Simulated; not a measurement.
# The substitutional impurity Re_W in Na2WO4 (Fd-3m) at charge −1

One charge state (−1) of a substitutional impurity in Na2WO4 (Fd-3m), run in a cell of 56 host atoms with 1 W taken out and 1 Re put in.

Program: an electronic-structure code. Level of theory: plane-wave PAW DFT, PBEsol; relaxation and single points of a defect supercell at fixed charge in a uniform background. Results are calculated unless marked as measured.

**1. Starting point**

The cell holds 56 atoms: 16 Na, 7 W, 1 Re and 32 O. Its edges and angles: a = 9.109 Å, b = 9.109 Å, c = 9.109 Å, α = 90.0°, β = 90.0°, γ = 90.0°. It derives from Na2WO4 (space group Fd-3m). Nearest the centre at fractional (0.500, 0.500, 0.500): Re24 at 0.00 Å, O53 at 1.79 Å, O42 at 1.79 Å, O47 at 1.79 Å, O52 at 1.79 Å, O25 at 3.75 Å, O31 at 3.75 Å, O26 at 3.75 Å. The cell carries charge −1.

Screening for the image-charge correction: ε∞ = 2.87, ε0 = 6.09, computed on the host (DFPT, PBEsol).

The cell's shortest repeat is 9.1 Å.

**2. Relaxing the atoms, PBEsol**

Random displacements of about 0.05 Å break the site symmetry at the start, so that the relaxation can reach a distorted minimum if there is one. Forces are taken at the zone centre alone. The cell holds 1 electron more than the neutral one, with a uniform background that keeps it neutral on the whole.

A first try with fixed occupations did not converge (60 cycles in all, 14 s). This run has a Fermi–Dirac width of 0.01 eV.

qm1.relax_smeared/input.yaml reads:

```yaml
crystal:
  lattice:
    - [9.10910608, 0.0, 0.0]
    - [0.0, 9.10910608, 0.0]
    - [0.0, 0.0, 9.10910608]
  atoms:
    - { symbol: Na, position: [0.125, 0.375, 0.375] }
    - { symbol: Na, position: [0.125, 0.875, 0.875] }
    - { symbol: Na, position: [0.625, 0.375, 0.875] }
    - { symbol: Na, position: [0.625, 0.875, 0.375] }
    - { symbol: Na, position: [0.375, 0.125, 0.375] }
    - { symbol: Na, position: [0.375, 0.625, 0.875] }
    - { symbol: Na, position: [0.875, 0.125, 0.875] }
    - { symbol: Na, position: [0.875, 0.625, 0.375] }
    - { symbol: Na, position: [0.375, 0.375, 0.125] }
    - { symbol: Na, position: [0.375, 0.875, 0.625] }
    - { symbol: Na, position: [0.875, 0.375, 0.625] }
    - { symbol: Na, position: [0.875, 0.875, 0.125] }
    - { symbol: Na, position: [0.125, 0.125, 0.125] }
    - { symbol: Na, position: [0.125, 0.625, 0.625] }
    - { symbol: Na, position: [0.625, 0.125, 0.625] }
    - { symbol: Na, position: [0.625, 0.625, 0.125] }
    - { symbol: W, position: [0.25, 0.25, 0.75] }
    - { symbol: W, position: [0.25, 0.75, 0.25] }
    - { symbol: W, position: [0.75, 0.25, 0.25] }
    - { symbol: W, position: [0.75, 0.75, 0.75] }
    - { symbol: W, position: [0.0, 0.0, 0.5] }
    - { symbol: W, position: [0.0, 0.5, 0.0] }
    - { symbol: W, position: [0.5, 0.0, 0.0] }
    - { symbol: Re, position: [0.5, 0.5, 0.5] }
    - { symbol: O, position: [0.36328797, 0.13671203, 0.63671203] }
    - { symbol: O, position: [0.36328797, 0.63671203, 0.13671203] }
    - { symbol: O, position: [0.86328797, 0.13671203, 0.13671203] }
    - { symbol: O, position: [0.86328797, 0.63671203, 0.63671203] }
    - { symbol: O, position: [0.13671203, 0.36328797, 0.63671203] }
    - { symbol: O, position: [0.13671203, 0.86328797, 0.13671203] }
    - { symbol: O, position: [0.63671203, 0.36328797, 0.13671203] }
    - { symbol: O, position: [0.63671203, 0.86328797, 0.63671203] }
    - { symbol: O, position: [0.13671203, 0.13671203, 0.86328797] }
    - { symbol: O, position: [0.13671203, 0.63671203, 0.36328797] }
    - { symbol: O, position: [0.63671203, 0.13671203, 0.36328797] }
    - { symbol: O, position: [0.63671203, 0.63671203, 0.86328797] }
    - { symbol: O, position: [0.36328797, 0.36328797, 0.86328797] }
    - { symbol: O, position: [0.36328797, 0.86328797, 0.36328797] }
    - { symbol: O, position: [0.86328797, 0.36328797, 0.36328797] }
    - { symbol: O, position: [0.86328797, 0.86328797, 0.86328797] }
    - { symbol: O, position: [0.38671203, 0.11328797, 0.11328797] }
    - { symbol: O, position: [0.38671203, 0.61328797, 0.61328797] }
    - { symbol: O, position: [0.88671203, 0.11328797, 0.61328797] }
    - { symbol: O, position: [0.88671203, 0.61328797, 0.11328797] }
    - { symbol: O, position: [0.11328797, 0.38671203, 0.11328797] }
    - { symbol: O, position: [0.11328797, 0.88671203, 0.61328797] }
    - { symbol: O, position: [0.61328797, 0.38671203, 0.61328797] }
    - { symbol: O, position: [0.61328797, 0.88671203, 0.11328797] }
    - { symbol: O, position: [0.11328797, 0.11328797, 0.38671203] }
    - { symbol: O, position: [0.11328797, 0.61328797, 0.88671203] }
    - { symbol: O, position: [0.61328797, 0.11328797, 0.88671203] }
    - { symbol: O, position: [0.61328797, 0.61328797, 0.38671203] }
    - { symbol: O, position: [0.38671203, 0.38671203, 0.38671203] }
    - { symbol: O, position: [0.38671203, 0.88671203, 0.88671203] }
    - { symbol: O, position: [0.88671203, 0.38671203, 0.88671203] }
    - { symbol: O, position: [0.88671203, 0.88671203, 0.38671203] }
  host:
    repeats: [1, 1, 1]
    atoms:
      - { symbol: Na, position: [0.125, 0.375, 0.375] }
      - { symbol: Na, position: [0.125, 0.875, 0.875] }
      # ... 54 more atoms of the perfect host
total_charge: -1
basis:
  ecutwfc: 420
  xc_grid: 2
hamiltonian:
  xc: pbesol
kpoints:
  mp_grid: { grid: [1, 1, 1] }
scf:
  occupations: { method: fermi_dirac, width: 0.01 }
  max_iter: 60
output:
  forces: true
  charged_corrections:
    epsilon: 2.87
    static_epsilon: 6.09
    defect_position: [0.5, 0.5, 0.5]
relax:
  f_tol: 0.02
  max_steps: 80
  random_displacement: { amplitude: 0.05, seed: 3847 }
checkpoint:
  write: "../qm1.relax_smeared.run"
  compress: false
  write_wavefunctions: true
  write_every: 100000
```

The run is started by

```
$ dft run input.yaml --threads 4 --pin off --max-ram 6594MiB --backend cpu --events-out ev --progress --plain --runs-dir out
```

Numbers of over 12 decimals in the logs are rounded to 6 here.

The log of the run:

```text
[... repeated set-up lines and file paths are left out, and long positions are rounded to six places ...]
Engine: dft, aarch64-unknown-linux-gnu
Pseudopotentials: kind: paw
Pseudopotential: Na, paw, valence charge 9, recommended cutoff 420 eV (normal), Na.paw
Pseudopotential: W, paw, valence charge 14, recommended cutoff 420 eV (normal), W.paw
Pseudopotential: Re, paw, valence charge 15, recommended cutoff 420 eV (normal), Re.paw
Pseudopotential: O, paw, valence charge 6, recommended cutoff 420 eV (normal), O.paw
Functional definition: PBEsol
  exchange = pbesol_x
  correlation = pbesol_c
Crystal: 56 atoms, lattice volume = 755.835 Å³
Basis set: ecut = 420 eV, 14771 PW (Γ), exchange–correlation on 128×128×128 points (8 copies of the dense FFT grid, shifted against one another)
Bands: 281, of which v1, the nominal top of the filled ones, is band 225 counted from 1 (224 counted from 0)
Symmetry: 1 space group operations
k-points: 1
Non-local potential: Na, projectors of the file, l = 0: 3, l = 1: 2, l = 2: 1
Non-local potential: W, projectors of the file, l = 0: 3, l = 1: 2, l = 2: 2, l = 3: 1
Non-local potential: Re, projectors of the file, l = 0: 3, l = 1: 2, l = 2: 2, l = 3: 1
Non-local potential: O, projectors of the file, l = 0: 2, l = 1: 2, l = 2: 1
PAW form: soft (Blöchl's): semilocal exchange-correlation on the pseudo side does not see the compensation charge
PAW frozen core: Na, regenerated for the run's functional, and the local potential with it (the file was generated under x = pbe(κ = 0.804, μ = 0.219515), c = pbe(β = 0.066725))
PAW frozen core: W, regenerated for the run's functional, and the local potential with it (the file was generated under x = pbe(κ = 0.804, μ = 0.219515), c = pbe(β = 0.066725))
PAW frozen core: Re, regenerated for the run's functional, and the local potential with it (the file was generated under x = pbe(κ = 0.804, μ = 0.219515), c = pbe(β = 0.066725))
PAW frozen core: O, regenerated for the run's functional, and the local potential with it (the file was generated under x = pbe(κ = 0.804, μ = 0.219515), c = pbe(β = 0.066725))
PAW one-centre angular grid: Na, 110 points (default); XC on 64 Gauss nodes
PAW one-centre angular grid: W, 590 points (default); XC on 64 Gauss nodes
PAW one-centre angular grid: Re, 590 points (default); XC on 64 Gauss nodes
PAW one-centre angular grid: O, 110 points (default); XC on 64 Gauss nodes
Initial density: superposition of atomic densities (neutral atoms scaled as one to the charged cell's electrons: chi_scale 0, normalization atom), corrected by the library's trained network
Initial wavefunctions: pseudopotential atomic-orbital guess
Functional: x = pbesol(κ = 0.804, μ = 0.123457), c = pbesol(β = 0.046)
SCF iter   1: F=—  HF=-124122.138617 eV  |F-HF|=—  |Δ(HF+E_count)|=         —  Δρ=2.71e-2  dr2=8.46e0  ethr=1.77e-3  ⟨swp⟩=6.0  Hψ=925  notcnv=0  defer=37
preconditioner: auto → LDOS  [insulator: Δε(μ)=0.059 eV  Ē_g=15.997 eV  σ=0.010 eV  W_gap=0.90  n_scr=202 (ndim 8)  ℏωp=25.4 eV  f_vac=0.046  D(μ)=19.13/eV (n_scr^D=122)  ε∞_Penn≈3.5  β→1.0]
SCF iter   2: F=—  HF=-124124.885679 eV  |F-HF|=—  |Δ(HF+E_count)|=    2.75e0  Δρ=5.60e-2  dr2=2.21e1  ethr=1.77e-3  ⟨swp⟩=3.0  Hψ=572  notcnv=0  defer=42  recentre
SCF iter   3: F=—  HF=-124120.261296 eV  |F-HF|=—  |Δ(HF+E_count)|=    4.62e0  Δρ=1.93e-2  dr2=1.77e0  ethr=1.77e-3  ⟨swp⟩=3.0  Hψ=537  notcnv=0  defer=48
SCF iter   4: F=—  HF=-124120.557138 eV  |F-HF|=—  |Δ(HF+E_count)|=   2.96e-1  Δρ=1.96e-2  dr2=8.28e0  ethr=3.94e-4  ⟨swp⟩=3.0  Hψ=572  notcnv=0  defer=40  recentre
SCF iter   5: F=—  HF=-124120.307743 eV  |F-HF|=—  |Δ(HF+E_count)|=   2.49e-1  Δρ=1.38e-2  dr2=2.01e0  ethr=3.94e-4  ⟨swp⟩=6.0  Hψ=794  notcnv=0  defer=37
SCF iter   6: F=—  HF=-124120.075862 eV  |F-HF|=—  |Δ(HF+E_count)|=   2.32e-1  Δρ=7.51e-3  dr2=8.54e-1  ethr=3.94e-4  ⟨swp⟩=5.0  Hψ=597  notcnv=0  defer=39
SCF iter   7: F=—  HF=-124120.115003 eV  |F-HF|=—  |Δ(HF+E_count)|=   3.91e-2  Δρ=1.56e-2  dr2=1.05e0  ethr=1.90e-4  ⟨swp⟩=2.0  Hψ=332  notcnv=0  defer=40
SCF iter   8: F=—  HF=-124120.091573 eV  |F-HF|=—  |Δ(HF+E_count)|=   2.34e-2  Δρ=1.40e-2  dr2=9.19e-1  ethr=1.90e-4  ⟨swp⟩=1.0  Hψ=241  notcnv=0  defer=40
SCF iter   9: F=—  HF=-124120.051203 eV  |F-HF|=—  |Δ(HF+E_count)|=   4.04e-2  Δρ=2.54e-3  dr2=1.05e-1  ethr=1.90e-4  ⟨swp⟩=1.0  Hψ=241  notcnv=0  defer=40
SCF iter  10: F=—  HF=-124120.058770 eV  |F-HF|=—  |Δ(HF+E_count)|=   7.57e-3  Δρ=7.77e-3  dr2=1.36e0  ethr=2.33e-5  ⟨swp⟩=2.0  Hψ=256  notcnv=0  defer=40  recentre
SCF iter  11: F=—  HF=-124120.115711 eV  |F-HF|=—  |Δ(HF+E_count)|=   5.69e-2  Δρ=1.44e-2  dr2=1.26e0  ethr=2.33e-5  ⟨swp⟩=2.0  Hψ=457  notcnv=0  defer=40
SCF iter  12: F=—  HF=-124120.075539 eV  |F-HF|=—  |Δ(HF+E_count)|=   4.02e-2  Δρ=5.65e-3  dr2=5.83e-1  ethr=2.33e-5  ⟨swp⟩=2.0  Hψ=536  notcnv=0  defer=40
SCF iter  13: F=—  HF=-124120.053147 eV  |F-HF|=—  |Δ(HF+E_count)|=   2.24e-2  Δρ=3.18e-3  dr2=2.45e-1  ethr=2.33e-5  ⟨swp⟩=2.0  Hψ=242  notcnv=0  defer=40
SCF iter  14: F=—  HF=-124120.047367 eV  |F-HF|=—  |Δ(HF+E_count)|=   5.78e-3  Δρ=4.68e-4  dr2=4.35e-3  ethr=2.33e-5  ⟨swp⟩=1.0  Hψ=241  notcnv=0  defer=40
SCF iter  15: F=—  HF=-124120.057441 eV  |F-HF|=—  |Δ(HF+E_count)|=   1.01e-2  Δρ=2.50e-3  dr2=1.38e-1  ethr=9.66e-7  ⟨swp⟩=2.0  Hψ=292  notcnv=0  defer=40
SCF iter  16: F=—  HF=-124120.055225 eV  |F-HF|=—  |Δ(HF+E_count)|=   2.22e-3  Δρ=6.32e-4  dr2=9.19e-3  ethr=9.66e-7  ⟨swp⟩=2.0  Hψ=243  notcnv=0  defer=40
SCF iter  17: F=—  HF=-124120.055134 eV  |F-HF|=—  |Δ(HF+E_count)|=   9.01e-5  Δρ=3.30e-4  dr2=2.46e-3  ethr=9.66e-7  ⟨swp⟩=1.0  Hψ=241  notcnv=0  defer=40
SCF iter  18: F=—  HF=-124120.055115 eV  |F-HF|=—  |Δ(HF+E_count)|=   1.94e-5  Δρ=2.14e-4  dr2=1.06e-3  ethr=5.47e-7  ⟨swp⟩=1.0  Hψ=241  notcnv=0  defer=40
SCF iter  19: F=—  HF=-124120.055119 eV  |F-HF|=—  |Δ(HF+E_count)|=   3.66e-6  Δρ=2.39e-4  dr2=1.33e-3  ethr=2.37e-7  ⟨swp⟩=1.0  Hψ=241  notcnv=0  defer=40
SCF iter  20: F=—  HF=-124120.055105 eV  |F-HF|=—  |Δ(HF+E_count)|=   1.35e-5  Δρ=8.57e-5  dr2=1.73e-4  ethr=2.37e-7  ⟨swp⟩=1.0  Hψ=241  notcnv=0  defer=40
SCF iter  21: F=-124120.055100 eV  HF=-124120.055103 eV  |F-HF|=3.07e-6  |Δ(HF+E_count)|=   2.01e-6  Δρ=2.20e-5  dr2=3.66e-6  ethr=2.22e-9  ⟨swp⟩=2.0  Hψ=621  notcnv=0
SCF 1 converged in 21 iterations: F = -124120.055100 eV  dr2 = 3.66e-6
  greatest PAW one-centre occupation: 1.000 electrons in one spin orbital (limit 2), on the W atom at site 18 (counted from 0), in its partial waves of l = 0
relax step   1: F+E_penalty+E_count = -124120.05510018 eV  Δ(F+E_penalty+E_count) = +0.000e0 eV  max|allowed force component| = 4.652e0 eV/Å  Δτ_max = 0.0000 Å  (21 SCF iters, dr2 threshold 1.00e-5 eV, accepted)
[... the SCF cycles and remarks between the steps are left out from here to the last step ...]
relax step   2: F+E_penalty+E_count = -124120.98568385 eV  Δ(F+E_penalty+E_count) = -9.306e-1 eV  max|allowed force component| = 6.619e-1 eV/Å  Δτ_max = 0.0817 Å  (14 SCF iters, dr2 threshold 1.00e-4 eV, accepted)
relax step   3: F+E_penalty+E_count = -124121.00338366 eV  Δ(F+E_penalty+E_count) = -1.770e-2 eV  max|allowed force component| = 7.786e-1 eV/Å  Δτ_max = 0.2000 Å  (15 SCF iters, dr2 threshold 2.74e-5 eV, accepted)
relax step   4: F+E_penalty+E_count = -124121.15066695 eV  Δ(F+E_penalty+E_count) = -1.473e-1 eV  max|allowed force component| = 3.065e-1 eV/Å  Δτ_max = 0.0960 Å  (12 SCF iters, dr2 threshold 3.79e-5 eV, accepted)
relax step   5: F+E_penalty+E_count = -124121.56893296 eV  Δ(F+E_penalty+E_count) = -4.183e-1 eV  max|allowed force component| = 7.286e-1 eV/Å  Δτ_max = 0.2000 Å  (9 SCF iters, dr2 threshold 1.45e-5 eV, accepted)
relax step   6: F+E_penalty+E_count = -124121.73421085 eV  Δ(F+E_penalty+E_count) = -1.653e-1 eV  max|allowed force component| = 2.917e-1 eV/Å  Δτ_max = 0.0907 Å  (6 SCF iters, dr2 threshold 8.22e-5 eV, accepted)
relax step   7: F+E_penalty+E_count = -124121.77550620 eV  Δ(F+E_penalty+E_count) = -4.130e-2 eV  max|allowed force component| = 4.776e-2 eV/Å  Δτ_max = 0.0823 Å  (6 SCF iters, dr2 threshold 1.36e-5 eV, accepted)
relax step   8: F+E_penalty+E_count = -124121.77818185 eV  Δ(F+E_penalty+E_count) = -2.676e-3 eV  max|allowed force component| = 3.501e-2 eV/Å  Δτ_max = 0.0162 Å  (9 SCF iters, accepted)
SCF iter   1: F=—  HF=-124121.772543 eV  |F-HF|=—  |Δ(HF+E_count)|=         —  Δρ=4.19e-4  dr2=7.60e-4  ethr=2.68e-6  ⟨swp⟩=4.0  Hψ=577  notcnv=0  defer=47
SCF iter   2: F=—  HF=-124121.772356 eV  |F-HF|=—  |Δ(HF+E_count)|=   1.87e-4  Δρ=2.24e-4  dr2=2.09e-4  ethr=1.69e-7  ⟨swp⟩=1.0  Hψ=324  notcnv=0  defer=47
SCF iter   3: F=—  HF=-124121.772331 eV  |F-HF|=—  |Δ(HF+E_count)|=   2.51e-5  Δρ=1.19e-4  dr2=9.82e-5  ethr=4.63e-8  ⟨swp⟩=2.0  Hψ=433  notcnv=0  defer=47
SCF iter   4: F=—  HF=-124121.778784 eV  |F-HF|=—  |Δ(HF+E_count)|=   6.45e-3  Δρ=2.69e-5  dr2=5.61e-6  ethr=2.18e-8  ⟨swp⟩=2.0  Hψ=451  notcnv=0  defer=47
SCF iter   5: F=—  HF=-124121.778785 eV  |F-HF|=—  |Δ(HF+E_count)|=   9.37e-7  Δρ=1.79e-5  dr2=2.57e-6  ethr=1.25e-9  ⟨swp⟩=2.0  Hψ=433  notcnv=0  defer=47
SCF iter   6: F=—  HF=-124121.778785 eV  |F-HF|=—  |Δ(HF+E_count)|=   1.67e-8  Δρ=7.52e-6  dr2=4.69e-7  ethr=5.71e-10  ⟨swp⟩=2.0  Hψ=356  notcnv=0  defer=47
SCF iter   7: F=-124121.778785 eV  HF=-124121.778785 eV  |F-HF|=7.73e-9  |Δ(HF+E_count)|=   6.02e-8  Δρ=1.94e-6  dr2=4.85e-8  ethr=2.22e-11  ⟨swp⟩=2.0  Hψ=865  notcnv=0
SCF 9 converged in 7 iterations: F = -124121.778785 eV  dr2 = 4.85e-8
relax step   9: F+E_penalty+E_count = -124121.77878492 eV  Δ(F+E_penalty+E_count) = -6.031e-4 eV  max|allowed force component| = 6.945e-3 eV/Å  Δτ_max = 0.0068 Å  (7 SCF iters, accepted)
NSCF: frozen V_eff on 1 k-points
the band table was solved once a step of the walk had ended and its energy, with any forces and stress, was formed, with the checks that follow a solve (1019 applications of the Hamiltonian). They found nothing against the state; [...]
SCF converged after 7 iterations
Free energy (F): -124121.778785 eV
Harris-Foulkes:  -124121.778785 eV  (|F-HF|=7.73e-9)
Internal energy: -124121.778785 eV  (E = F + TS)
E sigma→0 (E₀):  -124121.778785 eV
Fermi energy:    8.836416 eV
--- Per-component energies (eV) ---
  E_band       = -5831.277107
  E_kinetic    = 11196.358415
  E_local      = -40528.443670  (includes V_loc(G=0)·N_el)
  E_nonlocal   = 3471.305425
  E_hartree    = 14282.023385
  E_xc         = -5194.174072
  E_vxc        = -5745.427605  (∫ρ·V_xc dr)
  E_paw        = -76506.654203  (= ΣΔE_a)
  E_vpaw       = -2789.200870  (= ΣTr[D̂ρ^β])
  E_aug_tail   = 0.078516  (compensation charges beyond the density's cutoff)
  E_ewald      = -30846.062701
  E_core_change = 3.790120  (= ΣΔE_core)
  E_smearing   = -0.000000  (= −TS)
  E_closure    = -0.000000  (closes the sum)
  E_deformation_potential = -14.223759  (in the stress; not in F)
  Σ components = -124121.778785   (vs F -124121.778785, Δ=0.00e0)
--- Forces (eV/Å), atoms counted from 1 ---
  atom   1  Na     0.00080774    -0.00017933    -0.00033860
  atom   2  Na    -0.00063694     0.00107966    -0.00027519
  [... 21 atoms left out ...]
  atom  24  Re     0.00342454    -0.00641245     0.00189218
  [... 1 atom left out ...]
  atom  26  O      0.00154554    -0.00087524    -0.00139810
  [... 4 atoms left out ...]
  atom  31  O     -0.00205222     0.00212753    -0.00403022
  [... 4 atoms left out ...]
  atom  36  O     -0.00130601    -0.00215752     0.00214974
  atom  37  O      0.00132613     0.00178126     0.00161708
  [... 1 atom left out ...]
  atom  39  O      0.00284423    -0.00132746    -0.00132314
  [... 2 atoms left out ...]
  atom  42  O     -0.00558780     0.00087418    -0.00497514
  [... 4 atoms left out ...]
  atom  47  O      0.00058541     0.00290463    -0.00364534
  [... 4 atoms left out ...]
  atom  52  O      0.00229547    -0.00066727     0.00300276
  atom  53  O     -0.00694562     0.00111980     0.00050050
  [... 3 atoms left out ...]
  max |Σ_I F_I| component: 1.08e-4 eV/Å
--- Charged-cell corrections in eV (Makov–Payne, q = -1.000 e, ε = 6.090) ---
  F (periodic)     = -124121.778785  (uncorrected; the corrections below are reported, never added to it)
  E_corr1          = +0.368242  (monopole, q²α_M/2εL)
  F Makov-Payne    = -124121.410543  (F + E_corr1; no measured alignment; for a localised charge, not one spread in a band: unchecked)
  no potential alignment in this run, which stands beside a crystal: run the host's input off dft write-host-input, and read the two finished runs by dft place-levels (neither reads a slab, a wire or a sheet, whose cell leaves a vacuum)
--- Band table (eV) ---
  k-point 0: bands = ["-73.8689", "-68.5964", "-68.5959", "-68.5894", [... 273 left out ...] "14.3511", "14.4015", "14.4026", "14.4352"]
--- Relaxed structure (9 steps of the walk, 9 accepted, 0 SCFs on fresh bases) ---
  F+E_penalty+E_count = -124121.77878492 eV   max|allowed force component| = 6.945e-3 eV/Å
  atoms:
    - { symbol: Na, position: [0.125468, 0.375340, 0.379197] }
    - { symbol: Na, position: [0.125594, 0.874107, 0.874629] }
    [... 21 atoms left out ...]
    - { symbol: Re, position: [0.500179, 0.499634, 0.500534] }
    [... 1 atom left out ...]
    - { symbol: O, position: [0.364119, 0.635506, 0.137069] }
    [... 4 atoms left out ...]
    - { symbol: O, position: [0.636086, 0.363564, 0.137289] }
    [... 4 atoms left out ...]
    - { symbol: O, position: [0.636172, 0.635630, 0.863484] }
    - { symbol: O, position: [0.364122, 0.363572, 0.863306] }
    [... 1 atom left out ...]
    - { symbol: O, position: [0.870884, 0.360808, 0.358568] }
    [... 2 atoms left out ...]
    - { symbol: O, position: [0.370524, 0.629325, 0.576222] }
    [... 4 atoms left out ...]
    - { symbol: O, position: [0.630005, 0.369775, 0.575700] }
    [... 4 atoms left out ...]
    - { symbol: O, position: [0.629844, 0.629343, 0.424917] }
    - { symbol: O, position: [0.370376, 0.369737, 0.425485] }
    [... 3 atoms left out ...]
```

Run time: 46 s. Hardware: 4 threads of Arm Neoverse V2, shared host; peak memory 1 GiB; 2.8 min of CPU time.

Relaxation path:

```csv
step,energy less that of the first step (eV),largest force component (eV/Å)
1,0.0000,4.6521
2,-0.9306,0.6619
3,-0.9483,0.7786
4,-1.0956,0.3065
5,-1.5138,0.7286
6,-1.6791,0.2917
7,-1.7204,0.0478
8,-1.7231,0.0350
9,-1.7237,0.0069
```

The atoms that moved most (Å, from the sites as typed, ahead of the random displacement, the mean shift of all atoms taken out):

```csv
atom,dx,dy,dz,length
O53,-0.150,-0.151,0.350,0.410
O47,0.151,-0.150,-0.345,0.406
O52,0.150,0.150,0.345,0.405
O42,-0.149,0.150,-0.340,0.401
Na3,-0.021,0.022,-0.118,0.122
Na6,0.021,-0.021,-0.116,0.120
Na16,-0.021,-0.021,0.115,0.119
Na9,0.021,0.021,0.114,0.118
```

The largest force component ends at 0.0069 eV/Å, within the tolerance of 0.02 eV/Å. The energy fell by 1.72 eV, counted from the randomly displaced start.

Neighbours of Re24 at the end:

```csv
atom,distance (Å)
O53,1.807
O52,1.807
O42,1.807
O47,1.807
Na3,3.655
Na6,3.657
Na16,3.661
Na9,3.663
```

(Part 1 of 2 ends here.)

[Logs are printed without paths, hosts, clocks, repeated set-up lines and the standing remarks that a program may print on its own settings, such as how far it seeks lower states.]

[Hosts, paths, dates, database ids (printed as entryN), source tags and the programs' standing remarks are cut or masked in the printed files.]

[A defect's name tells the site on which it was built; relaxed atoms can leave that site.]

[For some hosts the program warned that the k-mesh of the response run may be too coarse for force constants and the static dielectric constant; such warnings are not shown here.]
